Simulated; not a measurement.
# Where Ag_Sr puts its levels in the gap of SrO (Fm-3m)

Aim: at which Fermi levels does Ag_Sr in SrO (Fm-3m) change its charge? The model is a cell of 54 host atoms with 1 Sr taken out and 1 Ag put in.

Method: place-levels on r2SCAN runs: charge-transition levels and formation energies with image-charge correction and potential alignment at the atomic sites; PAW set soft_1.

**1. The structure**

The cell holds 54 atoms: 26 Sr, 27 O and 1 Ag. Its edges and angles: a = 10.947 Å, b = 10.947 Å, c = 10.947 Å, α = 60.0°, β = 60.0°, γ = 60.0°. It derives from SrO (space group Fm-3m). Nearest the centre at fractional (0.500, 0.500, 0.500): Ag27 at 0.00 Å, O30 at 2.58 Å, O36 at 2.58 Å, O52 at 2.58 Å, O48 at 2.58 Å, O46 at 2.58 Å, O34 at 2.58 Å, Sr11 at 3.65 Å.

Known beforehand: the electronic dielectric constant, 3.86, and the static one, 21.43, computed on the host (DFPT, PBEsol, on the r2SCAN cell), and a cell off the functional's own equilibrium shifts the ionic part.

The cell's shortest repeat is 10.9 Å.

**2. What was run first**

Levels follow from differences of total energies between charge states, each relaxed by itself.

Random displacements of about 0.05 Å break the site symmetry at the start, so that the relaxation can reach a distorted minimum if there is one. Forces are taken at one point at (¼, ¼, ¼). The cell holds 1 electron more than the neutral one, with a uniform background that keeps it neutral on the whole.

The sampling was tested on the host first: at the k-points planned (1x1x1 shifted 0.25 0.25 0.25) its energy lies 0.003 eV an atom from the dense-mesh value, under the bound of 0.02 eV set for this test; that bounds the host's error, not the defect's.

One of the inputs; charge, spin and start change from state to state.

Input file qm1.relax/input.yaml:

```yaml
crystal:
  lattice:
    - [0.0, 7.74040792, 7.74040792]
    - [7.74040792, 0.0, 7.74040792]
    - [7.74040792, 7.74040792, 0.0]
  atoms:
    - { symbol: Sr, position: [0.16666667, 0.16666667, 0.16666667] }
    - { symbol: O, position: [0.0, 0.0, 0.0] }
[... 6 atom lines left out ...]
    - { symbol: Sr, position: [0.16666667, 0.5, 0.5] }
[... 1 atom line left out ...]
    - { symbol: Sr, position: [0.16666667, 0.5, 0.83333333] }
[... 3 atom lines left out ...]
    - { symbol: Sr, position: [0.16666667, 0.83333333, 0.5] }
[... 2 atom lines left out ...]
    - { symbol: O, position: [0.0, 0.66666667, 0.66666667] }
[... 2 atom lines left out ...]
    - { symbol: Sr, position: [0.5, 0.16666667, 0.5] }
[... 1 atom line left out ...]
    - { symbol: Sr, position: [0.5, 0.16666667, 0.83333333] }
[... 1 atom line left out ...]
    - { symbol: Sr, position: [0.5, 0.5, 0.16666667] }
[... 1 atom line left out ...]
    - { symbol: Ag, position: [0.5, 0.5, 0.5] }
[... 1 atom line left out ...]
    - { symbol: Sr, position: [0.5, 0.5, 0.83333333] }
    - { symbol: O, position: [0.33333333, 0.33333333, 0.66666667] }
    - { symbol: Sr, position: [0.5, 0.83333333, 0.16666667] }
[... 1 atom line left out ...]
    - { symbol: Sr, position: [0.5, 0.83333333, 0.5] }
    - { symbol: O, position: [0.33333333, 0.66666667, 0.33333333] }
[... 1 atom line left out ...]
    - { symbol: O, position: [0.33333333, 0.66666667, 0.66666667] }
[... 2 atom lines left out ...]
    - { symbol: Sr, position: [0.83333333, 0.16666667, 0.5] }
[... 3 atom lines left out ...]
    - { symbol: Sr, position: [0.83333333, 0.5, 0.16666667] }
[... 1 atom line left out ...]
    - { symbol: Sr, position: [0.83333333, 0.5, 0.5] }
    - { symbol: O, position: [0.66666667, 0.33333333, 0.33333333] }
[... 1 atom line left out ...]
    - { symbol: O, position: [0.66666667, 0.33333333, 0.66666667] }
[... 3 atom lines left out ...]
    - { symbol: O, position: [0.66666667, 0.66666667, 0.33333333] }
[... 1 atom line left out ...]
    - { symbol: O, position: [0.66666667, 0.66666667, 0.66666667] }
  host:
    repeats: [3, 3, 3]
    atoms:
      - { symbol: Sr, position: [0.5, 0.5, 0.5] }
      - { symbol: O, position: [0.0, 0.0, 0.0] }
total_charge: -1
basis:
  ecutwfc: 500
  xc_grid: 2
hamiltonian:
  xc: r2scan
  pseudopotentials: { kind: paw, paw: { folder: soft_1 } }
kpoints:
  mp_grid: { grid: [1, 1, 1], shift: [0.25, 0.25, 0.25] }
scf:
  occupations: { method: fixed }
  max_iter: 100
output:
  forces: true
  charged_corrections:
    epsilon: 3.86
    static_epsilon: 21.43
    defect_position: [0.5, 0.5, 0.5]
relax:
  f_tol: 0.02
  max_steps: 80
  random_displacement: { amplitude: 0.05, seed: 211 }
checkpoint:
  write: "../qm1.relax.run"
  compress: false
  write_wavefunctions: true
  write_every: 100000
```

Run with:

```bash
dft run input.yaml --threads 4 --pin off --max-ram 15073MiB --backend cpu --events-out ev --progress --plain --runs-dir out
```

The relaxed structure is kept and the sampling changed to a 2×2×2 shifted mesh.

The run of this state that the levels use, under r2SCAN:

Input file qm1.point/input.yaml:

```yaml
crystal:
  checkpoint: "../qm1.relax.run"
  host: checkpoint
total_charge: -1
basis:
  ecutwfc: 500
  xc_grid: 2
hamiltonian:
  xc: r2scan
  pseudopotentials: { kind: paw, paw: { folder: soft_1 } }
kpoints:
  mp_grid: { grid: [2, 2, 2], shift: [0.5, 0.5, 0.5] }
scf:
  occupations: { method: fermi_dirac, width: 0.01 }
  max_iter: 100
output:
  forces: true
  eigenvalues: true
  charged_corrections:
    epsilon: 3.86
    static_epsilon: 21.43
    defect_position: [0.5, 0.5, 0.5]
  eigenstates: { localisation: true }
  populations: true
  band_densities: [{ bands: [v1, v1] }, { bands: [c1, c1] }]
  write_density: true
  write_potential: true
  volumetric_format: npy
checkpoint:
  read: "../qm1.relax.run"
  write: "../qm1.point.run"
  compress: false
  write_wavefunctions: false
  write_every: 100000
```

Relaxations under r2SCAN at one point at (¼, ¼, ¼); times on 4 threads of Arm Neoverse V1, shared host:

| charge | moment (μB) | occupations | outcome | steps | largest displacement against the far atoms (Å) | time |
| --- | --- | --- | --- | --- | --- | --- |
| −1 | 0 | fixed | converged | 6 | 0.12 | 2.4 min |
| 0 | 1 | fixed | converged | 9 | 0.21 | 9.6 min |
| +1 | 0 | fixed | not converged | - | - | 2 min |
| +1 | 0 | fermi-dirac | converged | 15 | 0.49 | 7.7 min |
| +1 | 2 | fixed | converged | 5 | 0.11 | 5.3 min |

Single points under r2SCAN at a 2×2×2 shifted mesh; times on 4 threads of Arm Neoverse V1, shared host:

| charge | moment (μB) | occupations | outcome | time |
| --- | --- | --- | --- | --- |
| −1 | 0 | fermi-dirac | converged | 2.2 min |
| 0 | 1 | fermi-dirac | converged | 5 min |
| +1 | 0 | fermi-dirac | converged | 2.4 min |
| +1 | 2 | fermi-dirac | converged | 5 min |

Distances (Å) from Ag27 to the nearest atoms after relaxation with r2SCAN:

| charge | moment (μB) | 1. | 2. | 3. | 4. | 5. | 6. |
| --- | --- | --- | --- | --- | --- | --- | --- |
| −1 | 0 | O 2.69 | O 2.69 | O 2.69 | O 2.70 | O 2.70 | O 2.70 |
| 0 | 1 | O 2.37 | O 2.37 | O 2.68 | O 2.68 | O 2.68 | O 2.68 |
| +1 | 0 | O 2.09 | O 2.09 | O 2.61 | O 2.61 | O 2.64 | O 2.64 |
| +1 | 2 | O 2.47 | O 2.47 | O 2.47 | O 2.47 | O 2.47 | O 2.47 |

**3. Placing the levels, r2SCAN**

A charged cell interacts with its images and the background, and its potential has another zero than the host's. place-levels removes the first by a point-charge model, screened by the static dielectric constant since the ions have relaxed around the charge, and the second by comparing potentials at atoms far from the defect.

The host is a run of the defect-free crystal in the same cutoffs, grids and k-points, so that basis and sampling errors cancel in part in the differences. Its band edges come from a run of the primitive cell that searches the zone for them. Chemical potentials are energies per atom of Sr (fcc) and Ag (fcc), run with the same functional and cutoff.

Input file levels.point.yaml:

```yaml
host:
  run: host.point.run
  levels_from: { run: edges.point.run }
states: [qm1.point.run, q0_M1.point.run, qp1.point.run, qp1_M2.point.run]
geometry_from:
  qm1.point.run: qm1.relax.run
  q0_M1.point.run: q0_M1.relax.run
  qp1.point.run: qp1.relax_smeared.run
  qp1_M2.point.run: qp1_M2.relax.run
chemical_potentials:
  Sr:
    energy: -3555.131429
    dataset: "<sha256 of the dataset>"
  Ag:
    energy: -7604.007073
    dataset: "<sha256 of the dataset>"
epsilon: 3.86
static_epsilon: 21.43
vertical:
  - { from: qm1.point.run, to: qm1.point_neutral.run }
  - { from: qp1.point.run, to: qp1.point_neutral.run }
  - { from: qp1_M2.point.run, to: qp1_M2.point_neutral.run }
```

Run with:

```bash
dft place-levels levels.point.yaml -- --threads 4 --pin off --max-ram 15073MiB
```

Numbers of over 12 decimals in the logs are rounded to 6 here.

The log of the run:

```text
[... repeated set-up lines and file paths are left out, and long positions are rounded to six places ...]
(+1/0) 0.271 eV above the valence edge, 3.528 eV under the conduction edge
(0/-1) 0.627 eV above the valence edge, 3.172 eV under the conduction edge
formation energy of charge +1: +5.995 eV with the Fermi level at the valence edge
formation energy of charge 0: +6.266 eV with the Fermi level at the valence edge
formation energy of charge -1: +6.893 eV with the Fermi level at the valence edge
vertical -1 to 0: no energy, since no alignment is typed
  the change from vertical[0].from (qm1.point.run) to vertical[0].to (qm1.point_neutral.run): by its potential at epsilon 3.86 it stands at 0.500 0.500 0.500, with an rms radius of about 3.5 Å (2.0 2.0 2.0 Å across the planes of the cell's vectors); [...]
vertical +1 to 0: no energy, since no alignment is typed
  the change from vertical[1].from (qp1.point.run) to vertical[1].to (qp1.point_neutral.run): by its spins about the atoms it stands at 0.500 0.499 0.500, with an rms radius of about 2.3 Å (1.3 1.3 1.3 Å across the planes of the cell's vectors); [...]
vertical +1 to 0: no energy, since no alignment is typed
  the change from vertical[2].from (qp1_M2.point.run) to vertical[2].to (qp1_M2.point_neutral.run): by its potential at epsilon 3.86 it stands at 0.500 0.500 0.500, with an rms radius of about 2.8 Å (1.6 1.6 1.6 Å across the planes of the cell's vectors); [...]
  edges by r2scan of host.levels_from (edges.point.run), its mesh sampled to repeats of 32.84 Å (the valence edge +0.086 eV and the conduction edge -0.223 eV from those of the host's own run), gap 3.799 eV; the host is sampled to repeats of 21.89 Å
  the defect's cells are sampled to repeats of 21.89 Å, like sampling
  charge +1: -115481.3438 eV with its correction of +0.112 eV, at epsilon 21.43, aligned at sites: +0.0128 eV, mean over 21 atomic sites at or beyond 5.47 Å from the defect at [0.5000, 0.5000, 0.5000], with +0.000000 for the charge's moments and without [...]
  charge 0: +0.000 eV for its dipole among its images, +0.000 omitted
  charge -1: -115465.4142 eV with its correction of +0.122 eV, at epsilon 21.43, aligned at sites: -0.0230 eV, mean over 21 atomic sites at or beyond 5.47 Å from the defect at [0.5000, 0.5000, 0.5000], with +0.000000 for the charge's moments and without [...]
  charge +1: states[2] (qp1.point.run) stands 0.105 eV higher, with a moment of 0.00 μB against 2.00
  of states[3] (qp1_M2.point.run): it parts from the run at its places by a charge that spreads by about 1.6 Å along one vector (1.5 Å or more is wide), by its potential at epsilon 3.86, taken for that of held ions (one typed too small widens it), where the [...]
  of states[1] (q0_M1.point.run): its alignment with the host at atomic sites is doubtful: the cell is too small to show whether the defect's potential has decayed: take a larger one; stability_check_not_made
  of states[0] (qm1.point.run): it parts from the run at its places by a charge that spreads by about 2 Å along one vector (1.5 Å or more is wide), by its potential at epsilon 3.86, taken for that of held ions (one typed too small widens it), where the cell [...]
  of states[2] (qp1.point.run): its alignment with the host at atomic sites is doubtful: the cell is too small to show whether the defect's potential has decayed: take a larger one
  of vertical[0].from (qm1.point.run): it parts from the run at its places by a charge that spreads by about 2 Å along one vector (1.5 Å or more is wide), by its potential at epsilon 3.86, taken for that of held ions (one typed too small widens it), where the [...]
  vertical[0].to (qm1.point_neutral.run): levels filled in part (TS 0.011 eV): its energy is of no whole electron's
  of vertical[0].to (qm1.point_neutral.run): stability_check_not_made
  of vertical[1].to (qp1.point_neutral.run): stability_check_not_made
  of vertical[2].from (qp1_M2.point.run): stability_check_not_made; [...]
  vertical[2].to (qp1_M2.point_neutral.run): levels filled in part (TS 0.013 eV): its energy is of no whole electron's
  of vertical[2].to (qp1_M2.point_neutral.run): it set out from the moments of a save, which an earlier run chose (saved_moments_taken); stability_check_not_made
```

It took 0.54 s on 4 threads of Arm Neoverse V1, shared host.

Levels between the charges placed, in eV above the valence top:

|  | gap (eV) | (+1/0) | (0/−1) |
| --- | --- | --- | --- |
| r2SCAN | 3.80 | 0.27 | 0.63 |

Corrections by state:

| charge | moment (μB) | image terms and alignment (eV) | band filling (eV) | ε used | over the lowest of its charge, as the program ranks them, band filling apart (eV) |
| --- | --- | --- | --- | --- | --- |
| +1 | 2.0 | 0.112 | - | 21.43 | 0.000 |
| 0 | 1.0 | 0.000 | - | - | 0.000 |
| −1 | 0.0 | 0.122 | - | 21.43 | 0.000 |
| +1 | 0.0 | 0.113 | - | 21.43 | 0.105 |

The charged structures listed were also run neutral, and place-levels reads from each pair, by the potential or the spins, how wide the charge is by which they differ; that can be the carrier of either run.

| charge | rms radius (Å) | spread where it is widest against the cell (Å) | wide from (Å) | reading |
| --- | --- | --- | --- | --- |
| +1 | 2.8 | 1.62 | 1.55 | wide |
| −1 | 3.5 | 2.03 | 1.55 | wide |

The neutral runs of these pairs need not share the spin of the lowest neutral state, and very wide values only mean spread over the cell.

From the program's caveats on the states, each cut to its opening words:

- charge +1 (2 μB): it parts from the run at its places by a charge that spreads by about 1.6 Å along one vector (1.5 Å or more is wide), by its potential at epsilon 3.86, taken [...]
- charge +1 (2 μB), 0 (1 μB), −1, +1: its alignment with the host at atomic sites is doubtful: the cell is too small to show whether the defect's potential has decayed: take a larger one
- charge +1 (2 μB), 0 (1 μB): flagged: stability check not made
- charge −1: it parts from the run at its places by a charge that spreads by about 2 Å along one vector (1.5 Å or more is wide), by its potential at epsilon 3.86, taken for [...]

Chemical potentials of the elements' reference phases, run alike. Formation energies (elemental references), with the Fermi level at the valence top and at the conduction bottom (gap 3.80 eV):

| charge | at valence top (eV) | at conduction bottom (eV) | correction included (eV) |
| --- | --- | --- | --- |
| +1 | 5.99 | 9.79 | 0.11 |
| 0 | 6.27 | 6.27 | 0.00 |
| −1 | 6.89 | 3.09 | 0.12 |

Fermi level (eV), lowest formation energy (eV) and a bar from the least value:
```
     0.00       5.99 ###########################
     0.35       6.27 ##############################
     0.69       6.20 #############################
     1.04       5.86 ##########################
     1.38       5.51 #######################
     1.73       5.17 ####################
     2.07       4.82 ################
     2.42       4.47 #############
     2.76       4.13 ##########
     3.11       3.78 #######
     3.45       3.44 ###
     3.80       3.09
```

**4. What came out**

```yaml
gap_of_the_host: 3.80 eV (r2SCAN)
level_plus_1_over_0: 0.27 eV above the valence top
level_0_minus_1: 0.63 eV above the valence top
lowest_of_the_charges_placed_just_above_the_valence_top_0p02_ev: +1
lowest_of_the_charges_placed_just_below_the_conduction_bottom_0p02_ev: −1
lowest_formation_energy_at_mid_gap_of_the_charges_run_elemental_references: 4.99 eV
```

In words: Of the charges placed (−1, 0 and +1), the lowest changes at 0.27 eV (+1/0) and 0.63 eV (0/−1) above the valence top, in a gap of 3.80 eV. Charges above +1 and below −1 were not placed, so these runs say nothing of levels that involve them. States placed: +1 at 2 μB and 0 μB; 0 at 1 μB; −1 at 0 μB. Other spin states or structures, where not listed, weren't placed. Ag is taken at its element; compounds, which aren't counted here, bound the chemical potentials and would shift these formation energies. The program doubts the alignment of potentials for at least one state, a sign that the cell is small. Keep in mind: r2SCAN makes the gap too small and tends to spread out bound carriers; where a gas molecule sets a chemical potential or the host's formation energy, its binding is uncorrected; spin–orbit coupling, which can matter with heavy atoms, is left out.

[Logs are printed without paths, hosts, clocks, repeated set-up lines and the standing remarks that a program may print on its own settings, such as how far it seeks lower states.]

[Hosts, paths, dates, database ids (printed as entryN), source tags and the programs' standing remarks are cut or masked in the printed files.]

[Where a table of states has a column of steps, it counts the stored structures, which are thinned; the runs took as many ionic steps or more.]

[A defect's name tells the site on which it was built; relaxed atoms can leave that site.]

[For some hosts the program warned that the k-mesh of the response run may be too coarse for force constants and the static dielectric constant; such warnings are not shown here.]
